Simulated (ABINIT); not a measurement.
# In2S3 (R-3c): a self-consistent loop beyond G0W0, cycle by cycle, part 4 of 4

Aim: iterate the self-energy on In2S3 (R-3c) and follow the gap from cycle to cycle.

ABINIT 10.8.3; PBEsol and many-body steps on it, plane waves. Known limits of the many-body steps: not at the basis limit; mesh may overstate the screening; no spin-orbit coupling; coarse k mesh.

So far. Step 20 (QSGW, cycle 6): Against the cycle before, the gap moves by −0.019 eV.

## Step 22: Screening, 2×2×2 mesh, 185 bands, screening to 87.1 eV

This step: RPA screening on PBEsol from quasiparticle energies and orbitals, plane waves, norm-conserving pseudopotentials.

File run.abi:

```
acell 3*1.0 Angstrom
rprim 
  3.280500000020 1.893997558088 5.856666666700
  -3.280500000020 1.893997558088 5.856666666700
  0.000000000000 -3.787995116177 5.856666666700
ntypat 2
znucl 49 16
natom 10
typat 1 1 1 1 2 2 2 2 2 2
xred 
  0.355000000000 0.355000000000 0.355000000000
  0.145000000000 0.145000000000 0.145000000000
  0.645000000000 0.645000000000 0.645000000000
  0.855000000000 0.855000000000 0.855000000000
  0.560000000000 0.940000000000 0.250000000000
  0.250000000000 0.560000000000 0.940000000000
  0.940000000000 0.250000000000 0.560000000000
  0.440000000000 0.060000000000 0.750000000000
  0.750000000000 0.440000000000 0.060000000000
  0.060000000000 0.750000000000 0.440000000000
pp_dirpath "pseudos"
pseudos "In.upf, S.upf"
ecut 33
ngkpt 2 2 2
nshiftk 1
shiftk 0 0 0
kptopt 1
chksymbreak 0
istwfk *1
occopt 1
irdwfk 1
optdriver 3
nband 185
ecuteps 3.2
inclvkb 2
awtr 1
symchi 1
irdqps 1
gwcalctyp 28
nqptdm 3
qptdm 
  0.5000000000 0.0000000000 0.0000000000
  0.5000000000 0.5000000000 0.0000000000
  0.5000000000 0.5000000000 0.5000000000
indata_prefix "in"
outdata_prefix "out"
tmpdata_prefix "tmp"
```

File mrgscr.stdin:

```
2
merged
q0_SCR
out_SCR
1
```

Command:

```bash
$ OMP_NUM_THREADS=1 mpirun -n 8 abinit run.abi > log; mrgscr < mrgscr.stdin
```

Numbers of over 12 decimals in the logs are rounded to 6 here.

The log of the run:

```text
.Version 10.8.3 of ABINIT. v10.8.2 released Aug 2026.

 Symmetries : space group R-3 c (#167); Bravais hR (rhombohedral)
[... echo of the input left out ...]
== DATASET  1 ==================================================================
-   mpi_nproc: 8, omp_nthreads: 1 (-1 if OMP is not activated)

--- !DatasetInfo
iteration_state: {dtset: 1, }
dimensions: {natom: 10, nkpt: 4, mband: 185, nsppol: 1, nspinor: 1, nspden: 1, mpw: 13350, }
cutoff_energies: {ecut:  33.0, pawecutdg:  -1.0, }
[...]
q-point number  1        q = ( 0.500000, 0.000000, 0.000000) [r.l.u.]
--------------------------------------------------------------------------------
[... chi0 elements left out ...]
  Average fulfillment of the sum rule on Im[epsilon] for q-point    2 :     43.05  [%]

--------------------------------------------------------------------------------
  q-point number  2        q = ( 0.500000, 0.500000, 0.000000) [r.l.u.]
--------------------------------------------------------------------------------
[... chi0 elements left out ...]
  Average fulfillment of the sum rule on Im[epsilon] for q-point    3 :     42.47  [%]

 [... 1 further q-points ...]
```

Run time: 21 s. Hardware: 8 MPI ranks of AMD EPYC 9R45, shared host; peak memory 5.4 GiB.

Numbers from this step:

```
plasma frequency                    : 27.53 eV
plane waves in the screening matrix : 405
```

This screening reads the quasiparticle levels of the cycle before.

## Step 23: QSGW, cycle 7

This step: QSGW on PBEsol, plane waves, norm-conserving pseudopotentials.

Changes to run.abi since step 22:

```diff
@@ -31,12 +31,10 @@
 irdwfk 1
-optdriver 3
+optdriver 4
 nband 185
-ecuteps 3.2
-inclvkb 2
-awtr 1
-symchi 1
-irdqps 1
 gwcalctyp 28
-nqptdm 3
-qptdm 
+ecutsigx 33
+symsigma 0
+nkptgw 4
+kptgw 
+  0.0000000000 0.0000000000 0.0000000000
   0.5000000000 0.0000000000 0.0000000000
@@ -44,2 +42,12 @@
   0.5000000000 0.5000000000 0.5000000000
+bdgw 
+  43 70
+  43 70
+  43 70
+  43 70
+ecuteps 3.2
+irdscr 1
+ppmodel 1
+irdqps 1
+rhoqpmix 0.3
 indata_prefix "in"
```

Command:

```bash
$ OMP_NUM_THREADS=1 mpirun -n 8 abinit run.abi > log
```

The log of the run:

```text
.Version 10.8.3 of ABINIT. v10.8.2 released Aug 2026.

 Symmetries : space group R-3 c (#167); Bravais hR (rhombohedral)
[... echo of the input left out ...]
== DATASET  1 ==================================================================
-   mpi_nproc: 8, omp_nthreads: 1 (-1 if OMP is not activated)

--- !DatasetInfo
iteration_state: {dtset: 1, }
dimensions: {natom: 10, nkpt: 4, mband: 185, nsppol: 1, nspinor: 1, nspden: 1, mpw: 13350, }
cutoff_energies: {ecut:  33.0, pawecutdg:  -1.0, }
[...]
.  kptgw no:  2; Maximum DeltaE = ( -11.130   0.001) for band index:  8
.  kptgw no:  3; Maximum DeltaE = (   0.006   0.000) for band index:  1
.  kptgw no:  4; Maximum DeltaE = (   0.005   0.000) for band index:  1

== END DATASET(S) ==============================================================
================================================================================

 -outvars: echo values of variables after computation  --------
           etotal      0.0000000000E+00
            nband         185
             nkpt           4
          spgroup         167
 [... the other variables as echoed above ...]

 Calculation completed.
```

Wall time 82 s (8 MPI ranks); peak memory 9.2 GiB.

This step gave:

| Quantity | Value |
| --- | --- |
| quasiparticle gap on the mesh | 1.855 eV |
| gap of the density functional on the mesh | 0.6218 eV |
| k of the valence top | 0.5, 0, 0 |
| k of the conduction bottom | 0, 0, 0 |
| least direct quasiparticle gap on the computed points | 1.941 eV |

Against the cycle before, the gap moves by −0.010 eV.

## Step 24: Side by side

Times are wall times on 8 MPI ranks of AMD EPYC 9R45, shared host, good to a factor of about two. A run's time includes the screening step that it read.

```csv
run,mesh,bands,screening cutoff (eV),DFT gap (eV),gap on the mesh (eV),direct (eV),ε∞ used,time
G0W0,2×2×2,185,87.1,0.622,1.633,1.720,41.32,78 s
"QSGW, cycle 1",2×2×2,185,87.1,0.622,1.872,1.959,41.32,2.4 min
"QSGW, cycle 2",2×2×2,185,87.1,0.622,2.007,2.096,20.83,2.4 min
"QSGW, cycle 3",2×2×2,185,87.1,0.622,1.971,2.060,19.86,2.5 min
"QSGW, cycle 4",2×2×2,185,87.1,0.622,1.919,2.006,20.06,3 min
"QSGW, cycle 5",2×2×2,185,87.1,0.622,1.884,1.971,20.40,3 min
"QSGW, cycle 6",2×2×2,185,87.1,0.622,1.865,1.951,20.63,3 min
"QSGW, cycle 7",2×2×2,185,87.1,0.622,1.855,1.941,20.77,2.6 min
```

## Step 25: What came out

```
G0W0          : 1.633 eV
QSGW, cycle 1 : 1.872 eV
QSGW, cycle 2 : 2.007 eV
QSGW, cycle 3 : 1.971 eV
QSGW, cycle 4 : 1.919 eV
QSGW, cycle 5 : 1.884 eV
QSGW, cycle 6 : 1.865 eV
QSGW, cycle 7 : 1.855 eV
known limits  : not at the basis limit; mesh may overstate the screening; no spin-orbit coupling; coarse k mesh
```

What this shows: Only the bands that the input lists are updated; the others, empty or deep, keep the functional's energies or take a rigid shift. QSGW ends at 1.86 eV, +0.22 eV from G0W0, after 7 cycles that took 18 min beside the first screening; the last moved the gap by 0.010 eV. Bands and cutoff are finite, so the gap is not at the basis limit. The miss can reach some tenths of an eV and take either sign; the mesh is an error of its own. A denser mesh or path gives a starting gap of 0.46 eV: the GW mesh misses a band edge, so its gaps are not the fundamental one. The 2×2×2 mesh is coarse for this cell, which bears on the long-range parts of exchange and screening. For the PBEsol start: The RPA ε∞ on this mesh reaches over 25; with a narrow direct gap a coarse mesh can overstate it, and the correction is then too small. In the updated screening the q = 0 part is built from Kohn-Sham bands under a rigid shift, the other q from the quasiparticle levels. The many-body steps are scalar-relativistic: spin-orbit coupling is not in them.

[Paths, hosts, dates, memory and timing lines, banners, echoed tables and standing remarks are left out of the program output.]

[Logs are printed without paths, hosts, clocks, repeated set-up lines and the standing remarks that a program may print on its own settings, such as how far it seeks lower states.]

[Runs of the session that timed out or met a known fault of the program may be left out.]

[Hosts, paths, dates, database ids (printed as entryN), source tags and the programs' standing remarks are cut or masked in the printed files.]

[G0W0 gaps are taken among the corrected bands and points alone; a level outside them can change the order at an edge.]

[Where the unnamed code stands beside ABINIT at settings called matched, ABINIT's density can come from a denser mesh and the files from another edition; pairs whose starting gaps differed by over 0.03 eV were left out, so agreement reads better than it is.]
